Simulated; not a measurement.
## AgBr (Bromargyrite): how G0W0 depends on its starting point

How much of the starting functional survives in the G0W0 gap of AgBr (Bromargyrite)?

Main program and level: unnamed code; G0W0 on several functionals, plane waves, PAW.

In doubt: one-shot GW on d or f shells is unsure, so the values of those runs are not to be relied on; masses and optical values from hybrid runs of this build are listed as unsure (steps 3, 4), which bears on the screening that GW takes from such a start.

**1. Starting point**

Symmetry: Fm-3m, No. 225, cubic system. The conventional cell has a = 5.774 Å, b = 5.774 Å, c = 5.774 Å, α = 90.00°, β = 90.00°, γ = 90.00°. Ag has 6 Br at 2.89 Å nearest. Nearest to Br lie 6 Ag at 2.89 Å. Farther neighbours and most contacts between anions are not listed.

The cell and positions come from the Crystallography Open Database and are kept as given unless a step says otherwise.

**2. G0W0 on PBE**

G0W0 replaces the xc potential by the self-energy, built once from these orbitals. Only a window of levels is corrected, while the sums run over the empty bands that the input names. This step takes PAW set soft_1 files.

This step: G0W0 on PBE, plane waves, PAW; PAW set soft_1.

Contents of input.yaml:

```yaml
crystal:
  lattice:
    - [0.0, 2.88725, 2.88725]
    - [2.88725, 0.0, 2.88725]
    - [2.88725, 2.88725, 0.0]
  atoms:
    - { symbol: Ag, position: [0.0, 0.0, 0.0] }
    - { symbol: Br, position: [0.5, 0.5, 0.5] }
kpoints:
  mp_grid: { grid: [4, 4, 4] }
hamiltonian:
  xc: pbe
  pseudopotentials: { kind: paw, paw: { folder: soft_1 } }
scf:
  occupations: { method: fixed }
gw:
  n_empty_bands: 143
  ecut_chi: 120
  qp_bands: [v2, c2]
  qp_kpoints: band_edges
  screening: { model: contour_deformation }
```

The run is started by

```bash
$ dft run input.yaml --threads 3 --pin off --max-ram 92160MiB --backend cuda --events-out ev --progress --plain --runs-dir out --devices 1 --max-vram 13GiB
```

Numbers of over 12 decimals in the logs are rounded to 6 here.

The program printed:

```text
GPUs: using 1 of 1 available (devices: 1).
Engine: dft, x86_64-unknown-linux-gnu
Pseudopotentials: kind: paw
Pseudopotential: Ag, paw, valence charge 19, recommended cutoff 420 eV (normal), soft_1/Ag.paw
Pseudopotential: Br, paw, valence charge 7, recommended cutoff 420 eV (normal), soft_1/Br.paw
Functional definition: PBE
  parameter kappa = 0.804
  parameter beta = 0.066725
  exchange = pbe_x(kappa = kappa, mu = beta*pi^2/3)
  correlation = pbe_c(beta = beta)
device memory: the entry about to start is reckoned to put 0.8 GiB on a device that reports 48.7 GiB free (of which the cap on the GPU budget leaves the run 13.0 GiB)
GPU FFT provider: cuFFT
GPU libraries: cuBLAS 13.8.2, cuFFT 12.4.0, cuSOLVER 12.3.4
Crystal: 2 atoms, lattice volume = 48.137 Å³
Basis set: ecut = 420 eV, 941 PW (Γ)
Bands: 17, of which v1, the nominal top of the filled ones, is band 13 counted from 1 (12 counted from 0)
Symmetry: 48 space group operations
Space group: Fm-3m (ITA 225), of the structure as read, at distance tolerance 3.6e-5 Å
k-points: 8 of 64
Non-local potential: Ag, projectors of the file, l = 0: 3, l = 1: 2, l = 2: 2, l = 3: 1
Non-local potential: Br, projectors of the file, l = 0: 2, l = 1: 2, l = 2: 2
PAW form: soft (Blöchl's): semilocal exchange-correlation on the pseudo side does not see the compensation charge
PAW one-centre angular grid: Ag, 590 points (default); XC on 64 Gauss nodes
PAW one-centre angular grid: Br, 110 points (default); XC on 64 Gauss nodes
Initial density: superposition of atomic densities (chi_scale 0.1, normalization cell, long waves kept (reshape's long-wave potential 0.00 eV rms))
Initial wavefunctions: pseudopotential atomic-orbital guess
GPU buffer pool allocated for 27000 grid points (all kernels)
GPU transforms: local potential and band sums: pruned to the plane-wave sphere, on 27×27×27
Functional: x = pbe(κ = 0.804, μ = 0.219515), c = pbe(β = 0.066725)
SCF iter   1: F=—  HF=-10374.782537 eV  |F-HF|=—  |Δ(HF+E_count)|=         —  Δρ=4.36e-2  dr2=1.15e0  ethr=3.10e-3  ⟨swp⟩=4.1  Hψ=524  notcnv=0  defer=3
preconditioner: auto → none  [insulator: Δε(μ)=0.742 eV  Ē_g=11.025 eV  n_scr=14 (ndim 8)  ℏωp=22.7 eV  f_vac=0.009  ε∞_Penn≈5.2]
SCF iter   2: F=—  HF=-10374.490594 eV  |F-HF|=—  |Δ(HF+E_count)|=   2.92e-1  Δρ=2.65e-2  dr2=2.91e-1  ethr=3.10e-3  ⟨swp⟩=3.2  Hψ=328  notcnv=0  defer=11
SCF iter   3: F=—  HF=-10374.407343 eV  |F-HF|=—  |Δ(HF+E_count)|=   8.33e-2  Δρ=5.10e-3  dr2=4.10e-3  ethr=1.12e-3  ⟨swp⟩=2.1  Hψ=263  notcnv=0  defer=14
SCF iter   4: F=—  HF=-10374.410257 eV  |F-HF|=—  |Δ(HF+E_count)|=   2.91e-3  Δρ=1.72e-3  dr2=1.01e-3  ethr=1.58e-5  ⟨swp⟩=2.9  Hψ=222  notcnv=0  defer=14
SCF iter   5: F=—  HF=-10374.410116 eV  |F-HF|=—  |Δ(HF+E_count)|=   1.41e-4  Δρ=2.92e-4  dr2=5.34e-5  ethr=3.88e-6  ⟨swp⟩=3.0  Hψ=258  notcnv=0  defer=14
SCF iter   6: F=—  HF=-10374.410106 eV  |F-HF|=—  |Δ(HF+E_count)|=   9.98e-6  Δρ=1.53e-4  dr2=1.42e-5  ethr=2.05e-7  ⟨swp⟩=2.1  Hψ=209  notcnv=0
SCF iter   7: F=—  HF=-10374.410102 eV  |F-HF|=—  |Δ(HF+E_count)|=   4.15e-6  Δρ=3.86e-5  dr2=9.33e-7  ethr=5.48e-8  ⟨swp⟩=2.1  Hψ=180  notcnv=0
SCF iter   8: F=-10374.410102 eV  HF=-10374.410102 eV  |F-HF|=1.83e-8  |Δ(HF+E_count)|=   2.72e-7  Δρ=6.06e-6  dr2=1.96e-8  ethr=3.85e-10  ⟨swp⟩=5.1  Hψ=523  notcnv=0
SCF 1 converged in 8 iterations: F = -10374.410102 eV  dr2 = 1.96e-8
  greatest PAW one-centre occupation: 1.001 electrons in one spin orbital (limit 2), on the Ag atom at site 0 (counted from 0), in its partial waves of l = 0
device memory: the entry about to start is reckoned to put 1.2 GiB on a device that reports 53.2 GiB free (of which the cap on the GPU budget leaves the run 13.0 GiB)
NSCF: frozen V_eff on 8 k-points
the band table was solved once the SCF had ended and its energy, with any forces and stress, was formed, with the checks that follow a solve (722 applications of the Hamiltonian). They found nothing against the state; the energy, forces and stress were not computed again (output.eigenvalues in the input reference)
device memory: the entry about to start is reckoned to put 2.4 GiB on a device that reports 53.2 GiB free (of which the cap on the GPU budget leaves the run 13.0 GiB)
NSCF: frozen V_eff on 8 k-points
G₀W₀ screening: q 1/8
[... further progress lines ...]
device memory: the entry about to start is reckoned to put 0.3 GiB on a device that reports 54.3 GiB free (of which the cap on the GPU budget leaves the run 13.0 GiB)
NSCF: frozen V_eff on 1 k-points
SCF converged after 8 iterations
Free energy (F): -10374.410102 eV
Harris-Foulkes:  -10374.410102 eV  (|F-HF|=1.83e-8)
Internal energy: -10374.410102 eV  (E = F + TS)
E sigma→0 (E₀):  -10374.410102 eV
Fermi energy:    7.895365 eV
--- Per-component energies (eV) ---
  E_band       = -367.976529
  E_kinetic    = 600.532174
  E_local      = -3221.662880  (includes V_loc(G=0)·N_el)
  E_nonlocal   = 85.708767
  E_hartree    = 1492.397414
  E_xc         = -354.179144
  E_vxc        = -307.801339  (∫ρ·V_xc dr)
  E_paw        = -6272.005539  (= ΣΔE_a)
  E_vpaw       = -509.537666  (= ΣTr[D̂ρ^β])
  E_aug_tail   = 0.000363  (compensation charges beyond the density's cutoff)
  E_ewald      = -2705.201259
  E_smearing   = -0.000000  (= −TS)
  E_closure    = 0.000000  (closes the sum)
  Σ components = -10374.410102   (vs F -10374.410102, Δ=0.00e0)
--- Band table (eV; the first three rows and the last of 8) ---
  k-point 0: bands = [... 9 lower, 5.1626, 6.0310, 6.0310, 6.0310, 8.5655, 17.8173, 17.8173, 17.8173]
  k-point 1: bands = [... 9 lower, 5.3050, 5.6349, 7.1528, 7.1528, 10.7507, 15.0484, 16.1293, 16.1293]
  k-point 2: bands = [... 9 lower, 5.4551, 5.7901, 7.8954, 7.8954, 11.6754, 14.3813, 14.6883, 14.6883]
  k-point 7: bands = [... 9 lower, 5.5624, 5.6582, 5.6582, 6.4076, 11.6511, 15.0285, 15.5660, 15.5660]
--- G₀W₀: contour deformation, 8 samples at zero and on the imaginary axis and 3 off it, 64 q-points, 143 empty bands' worth ---
  eigenvalues of the whole cell's RPA ε∞ on this k-mesh (on a slab, of 1 + 4πα/V) = 6.6732, 6.6732, 6.6732; static W/v taken at q = 0 is 0.149853
  bands read: the sum over 156 bands ends inside a degenerate multiplet in 2 slots, whose members it reads at an even weight; the widest, k=3: bands 156 to 157 (counted from 1) at 1/2 each
  gw.qp_kpoints: band_edges: 6 of 8 stored k-points solved, in 1 pass; an edge of the gap read off the rows below is read off those points alone
    valence top: of the k-points left out ik 7 came nearest to being solved in a further pass, in band 13 (counted from 1, as in the quasiparticle table): it holds the edge there only if its correction is more favourable than any solved in that band by at least 1.488 eV; those differ by 0.185 eV
    conduction bottom: of the k-points left out ik 3 came nearest to being solved in a further pass, in band 14 (counted from 1, as in the quasiparticle table): it holds the edge there only if its correction is more favourable than any solved in that band by at least 2.446 eV; those differ by 0.312 eV
    ik  band        ε_KS         Σx   Σc(E_QP)       V_xc       Z   E_QP_lin       E_QP  E_QP is
     0    12      6.0310   -19.7639     2.7404   -16.1937  0.7474     5.1842     5.2012  root
     0    13      6.0310   -19.7639     2.7404   -16.1937  0.7474     5.1842     5.2012  root
     0    14      8.5655    -8.4430    -3.9140   -12.5826  0.8026     8.7916     8.7911  root
     0    15     17.8173    -7.9087    -4.5761   -12.8013  0.7730    18.1364    18.1338  root
     1    12      7.1528   -26.3731     3.4792   -22.0823  0.7537     6.3274     6.3413  root
     1    13      7.1528   -26.3731     3.4792   -22.0823  0.7537     6.3274     6.3413  root
     1    14     10.7507    -9.4356    -3.9840   -13.6949  0.7916    11.0271    11.0261  root
     1    15     15.0484    -6.9107    -4.7378   -11.9056  0.7753    15.3067    15.3055  root
     2    12      7.8954   -28.2990     3.5196   -24.0137  0.7605     7.1189     7.1297  root
     2    13      7.8954   -28.2990     3.5196   -24.0137  0.7605     7.1189     7.1297  root
     2    14     11.6754    -5.8272    -3.9716    -9.8948  0.8063    11.7715    11.7713  root
     2    15     14.3813   -10.1348    -5.6010   -16.2318  0.7143    14.8832    14.8772  root
     4    12      6.6473   -29.2354     4.1937   -24.1738  0.7432     5.7610     5.7793  root
     4    13      6.8385   -27.4989     3.8299   -22.8194  0.7480     5.9722     5.9890  root
     4    14     11.2995    -8.4934    -4.3814   -13.2238  0.7872    11.6505    11.6486  root
     4    15     14.1377    -7.5188    -4.3217   -12.0646  0.7830    14.3626    14.3618  root
     5    12      6.0570   -29.4780     4.4501   -24.1091  0.7362     5.1158     5.1381  root
     5    13      7.7997   -28.2157     3.5444   -23.8964  0.7597     7.0136     7.0249  root
     5    14     12.8212   -10.2543    -4.5415   -15.2035  0.7669    13.2325    13.2289  root
     5    15     13.0997    -6.5200    -4.4654   -11.2208  0.7842    13.3360    13.3351  root
     6    12      5.5549   -35.3165     5.7646   -28.5441  0.7200     4.5174     4.5472  root
     6    13      5.6457   -35.4782     5.8236   -28.7043  0.7126     4.6661     4.6954  root
     6    14      9.5228    -7.7801    -4.2061   -12.2809  0.7989     9.8185     9.8175  root
     6    15     14.9788    -8.6624    -3.8905   -12.7398  0.7938    15.1663    15.1658  root
```

Elapsed: 6.7 s, on 1 × NVIDIA H100 80GB HBM3 (shared by 6 runs) with 3 threads of AMD EPYC 7R13 (Zen 3), shared host; peak memory 1.1 GiB; 8.7 s of CPU time.

The column dr2 measures how far the density is from self-consistency, as an energy; F and HF (Harris–Foulkes) agree once it is small.

Numbers from this step:

```
bands summed                                 : 156
RPA ε∞ on this mesh (eigenvalues)            : 6.673, 6.673, 6.673
plane waves in the screening matrix          : 137
q-points in the mesh                         : 64
G0W0 gap on the mesh                         : 1.661 eV
k of the valence top                         : 0, 0, -0.5
k of the conduction bottom                   : 0, 0, 0
starting gap on the mesh                     : 0.6701 eV
Z at the valence top                         : 0.7605
Z at the conduction bottom                   : 0.8026
least direct G0W0 gap on the computed points : 3.590 eV
```

The gap on the mesh goes from 0.67 eV to 1.66 eV, a correction of +0.99 eV. Between the two edge states, bare exchange in place of the xc potential would open the gap by 8.42 eV, and correlation takes back 7.43 eV.

**3. G0W0 on HSE06**

The same correction from a different start measures what one shot leaves open.

This step: G0W0 on HSE06, plane waves, PAW; PAW set soft_1.

input.yaml: that of step 2 with these lines changed.

```diff
@@ -11,3 +11,3 @@
 hamiltonian:
-  xc: pbe
+  xc: hse06
   pseudopotentials: { kind: paw, paw: { folder: soft_1 } }
```

The program printed:

```text
GPUs: using 1 of 1 available (devices: 1).
[...]
davidson cushion auto → on  (no smearing: the cushion is to keep the highest requested band from converging to the state above it; pin scf.eigensolver.cushion to override)
[...]
GPU FFT provider: cuFFT
GPU libraries: cuBLAS 13.8.2, cuFFT 12.4.0, cuSOLVER 12.3.4
Crystal: 2 atoms, lattice volume = 48.137 Å³
Basis set: ecut = 420 eV, 941 PW (Γ)
Bands: 17, of which v1, the nominal top of the filled ones, is band 13 counted from 1 (12 counted from 0)
Symmetry: 48 space group operations
[...]
k-points: 8 of 64
[...]
GPU buffer pool allocated for 27000 grid points (all kernels)
[...]
SCF iter   1: F=—  HF=-10374.766887 eV  |F-HF|=—  |Δ(HF+E_count)|=         —  Δρ=4.36e-2  dr2=1.17e0  ethr=1.00e-1  ⟨swp⟩=6.0  Hψ=422  notcnv=0
[...]
SCF iter   5: F=-10374.407172 eV  HF=-10374.407190 eV  |F-HF|=1.80e-5  |Δ(HF+E_count)|=   5.17e-5  Δρ=2.59e-4  dr2=3.41e-5  ethr=2.48e-6  ⟨swp⟩=3.0  Hψ=350  notcnv=0
SCF 1 stopped early in 5 iterations: F = -10374.407172 eV  dr2 = 3.41e-5
[...]
GPU FFT provider: cuFFT
GPU libraries: cuBLAS 13.8.2, cuFFT 12.4.0, cuSOLVER 12.3.4
[...]
GPU buffer pool allocated for 27000 grid points (all kernels)
[...]
Free energy (F): -10379.798099 eV
Frozen-core exchange: fock
[...]
Internal energy: -10379.798099 eV  (E = F + TS)
E sigma→0 (E₀):  -10379.798099 eV
Fermi energy:    6.982273 eV
[...]
--- Band table (eV; the first three rows and the last of 8) ---
  k-point 0: bands = [... 9 lower, 3.7104, 5.2192, 5.2192, 5.2192, 9.0125, 18.2990]
  k-point 1: bands = [... 9 lower, 3.8490, 4.4328, 6.2346, 6.2346, 11.1927, 15.5908]
  k-point 2: bands = [... 9 lower, 3.9971, 4.4867, 6.9823, 6.9823, 12.0018, 15.2016]
  k-point 7: bands = [... 9 lower, 4.0987, 4.3936, 4.3936, 5.4059, 12.2056, 15.6283]
  guard bands above this table: 2 of the run's 17 bands. The solve was not asked for them (output.publish_guard_bands: true or output.eigenvalues: true publishes all)
[...]
0    12      5.2192   -19.7884     2.3780   -17.0010  0.7879     4.8075     4.8098  root
     0    13      5.2192   -19.7884     2.3780   -17.0010  0.7879     4.8075     4.8098  root
     0    14      9.0125    -8.0416    -3.8322   -12.0042  0.8336     9.1430     9.1428  root
     0    15     18.2990    -7.5652    -4.2343   -11.9924  0.8045    18.4925    18.4919  root
     1    12      6.2346   -25.1815     2.8702   -22.0352  0.7935     5.9577     5.9585  root
     1    13      6.2346   -25.1815     2.8702   -22.0352  0.7935     5.9577     5.9585  root
     1    14     11.1927    -8.7153    -3.8786   -12.7667  0.8253    11.3657    11.3654  root
     1    15     15.5908    -6.6585    -4.3819   -11.1390  0.8043    15.6896    15.6894  root
[...]
6    12      4.2708   -19.0388     2.5637   -16.0406  0.7781     3.8332     3.8363  root
     6    13      4.2708   -19.0388     2.5637   -16.0406  0.7781     3.8332     3.8363  root
     6    14     10.0486    -7.4270    -4.0526   -11.6385  0.8303    10.2077    10.2075  root
     6    15     15.2611    -8.0507    -3.6784   -11.8967  0.8267    15.4291    15.4287  root
```

Elapsed: 20 s, on 1 × NVIDIA H100 80GB HBM3 (shared by 6 runs) with 3 threads; peak memory 1.2 GiB; 24 s of CPU time.

Numbers from this step:

```
bands summed                                 : 156
RPA ε∞ on this mesh (eigenvalues)            : 4.637, 4.637, 4.637
plane waves in the screening matrix          : 137
q-points in the mesh                         : 64
G0W0 gap on the mesh                         : 2.370 eV
k of the valence top                         : 0, 0, -0.5
k of the conduction bottom                   : 0, 0, 0
starting gap on the mesh                     : 2.030 eV
Z at the valence top                         : 0.7982
Z at the conduction bottom                   : 0.8336
least direct G0W0 gap on the computed points : 4.333 eV
```

Against the run with 4×4×4 mesh, 143 empty bands, screening to 120 eV, PAW set soft_1 files on PBE, the gap moves by +0.71 eV, while the start moved by +1.36 eV.

**4. G0W0 on PBE0**

This step: G0W0 on PBE0, plane waves, PAW; PAW set soft_1.

input.yaml: that of step 3 with these lines changed.

```diff
@@ -11,3 +11,3 @@
 hamiltonian:
-  xc: hse06
+  xc: pbe0
   pseudopotentials: { kind: paw, paw: { folder: soft_1 } }
```

The program printed:

```text
GPUs: using 1 of 1 available (devices: 1).
[...]
GPU FFT provider: cuFFT
GPU libraries: cuBLAS 13.8.2, cuFFT 12.4.0, cuSOLVER 12.3.4
Crystal: 2 atoms, lattice volume = 48.137 Å³
Basis set: ecut = 420 eV, 941 PW (Γ)
Bands: 17, of which v1, the nominal top of the filled ones, is band 13 counted from 1 (12 counted from 0)
Symmetry: 48 space group operations
[...]
k-points: 8 of 64
[...]
1    14     11.5260    -8.6853    -3.7836   -12.4033  0.8368    11.4604    11.4604  root
     1    15     15.9517    -6.6572    -4.2442   -10.7726  0.8202    15.8231    15.8228  root
[...]
6    12      3.8744   -19.0341     2.4170   -16.4279  0.7946     3.6848     3.6852  root
     6    13      3.8744   -19.0341     2.4170   -16.4279  0.7946     3.6848     3.6852  root
     6    14     10.3896    -7.4154    -3.9614   -11.2894  0.8411    10.3022    10.3022  root
     6    15     15.6076    -8.0427    -3.5663   -11.5364  0.8382    15.5350    15.5349  root
[key lines of the parts left out:]
Free energy (F): -10379.102360 eV
Fermi energy:    6.606473 eV
```

Wall time 26 s (1 × NVIDIA H100 80GB HBM3 (shared by 6 runs) with 3 threads); peak memory 1.1 GiB.

This step gave:

```yaml
bands_summed: 156
rpa_eps_infinity_on_this_mesh_eigenvalues: 4.266, 4.266, 4.266
plane_waves_in_the_screening_matrix: 137
g0w0_gap_on_the_mesh: 2.588 eV
k_of_the_valence_top: 0, 0, -0.5
k_of_the_conduction_bottom: 0, 0, 0
starting_gap_on_the_mesh: 2.711 eV
least_direct_g0w0_gap_on_the_computed_points: 4.554 eV
```

Against the run with 4×4×4 mesh, 143 empty bands, screening to 120 eV, PAW set soft_1 files on HSE06, the gap moves by +0.22 eV, while the start moved by +0.68 eV.

**5. Side by side**

All on the 4×4×4 mesh with 143 empty bands and screening to 120 eV. Times are wall times on 1 × NVIDIA H100 80GB HBM3 (shared by 6 runs) with 3 threads of AMD EPYC 7R13 (Zen 3), shared host, good to a factor of about two.

| start | starting gap (eV) | shift (eV) | G0W0 gap (eV) | RPA ε∞ (harmonic mean) | Z (valence, conduction) | time |
| --- | --- | --- | --- | --- | --- | --- |
| PBE | 0.67 | +0.99 | 1.66 | 6.67 | 0.76, 0.80 | 6.7 s |
| HSE06 | 2.03 | +0.34 | 2.37 | 4.64 | 0.80, 0.83 | 20 s |
| PBE0 | 2.71 | −0.12 | 2.59 | 4.27 | 0.81, 0.84 | 26 s |

The parts of the quasiparticle energy at the two band edges (eV; QP = start + Σx + Σc − Vxc):

| run | edge | start | Σx | Σc | Vxc | Z | QP |
| --- | --- | --- | --- | --- | --- | --- | --- |
| PBE | valence top | 7.90 | -28.30 | 3.52 | -24.01 | 0.76 | 7.13 |
| PBE | conduction bottom | 8.57 | -8.44 | -3.91 | -12.58 | 0.80 | 8.79 |
| HSE06 | valence top | 6.98 | -27.27 | 2.96 | -24.10 | 0.80 | 6.77 |
| HSE06 | conduction bottom | 9.01 | -8.04 | -3.83 | -12.00 | 0.83 | 9.14 |
| PBE0 | valence top | 6.61 | -27.23 | 2.84 | -24.43 | 0.81 | 6.64 |
| PBE0 | conduction bottom | 9.32 | -8.04 | -3.75 | -11.70 | 0.84 | 9.23 |

For a hybrid start, Vxc holds its share of exact exchange.

**6. What came out**

```
G0W0@PBE     : 1.66 eV (start 0.67 eV)
G0W0@HSE06   : 2.37 eV (start 2.03 eV)
G0W0@PBE0    : 2.59 eV (start 2.71 eV)
known limits : not at the basis limit; d shell near the gap, gap tends to lie low; no spin-orbit coupling; coarse k mesh
```

The starting gaps span 2.04 eV and the G0W0 gaps 0.93 eV. Between PBE and PBE0, 0.93 eV of the 2.04 eV survives, 45 %. PBE0 screens less than PBE (ε∞ 4.27 against 6.67). Of the 0.93 eV by which its G0W0 gap is higher, the correlation part gives +0.84 eV, and exchange with the one-particle terms, which follow the orbitals, +0.08 eV. On PBE0 the correction is negative: that start lies above its own G0W0 value. The smallest correction, −0.12 eV, is on PBE0, the start nearest to reproducing itself. Bands and cutoff are finite, so the gap is not at the basis limit. The miss can reach some tenths of an eV and take either sign; the mesh is an error of its own. The 4×4×4 mesh is coarse for this cell (its supercell is 16 Å along the shortest edge). The RPA ε∞ on it, from the PBE start, is 6.67; such meshes misread the long-range screening, most where the gap is narrow. A d shell, filled or nearly so, lies near the gap. One-shot GW converges very slowly in bands there, not always from below, and on a semilocal start the gap tends to come out low; starts rich in exact exchange can overshoot instead. The many-body steps are scalar-relativistic: spin-orbit coupling is not in them.

[Paths, hosts, dates, memory and timing lines, banners, echoed tables and standing remarks are left out of the program output.]

[Logs are printed without paths, hosts, clocks, repeated set-up lines and the standing remarks that a program may print on its own settings, such as how far it seeks lower states.]

[Runs of the session that timed out or met a known fault of the program may be left out.]

[Cells called generated may have been cut or substituted from an entry of the Crystallography Open Database or the Materials Project.]

[Hosts, paths, dates, database ids (printed as entryN), source tags and the programs' standing remarks are cut or masked in the printed files.]
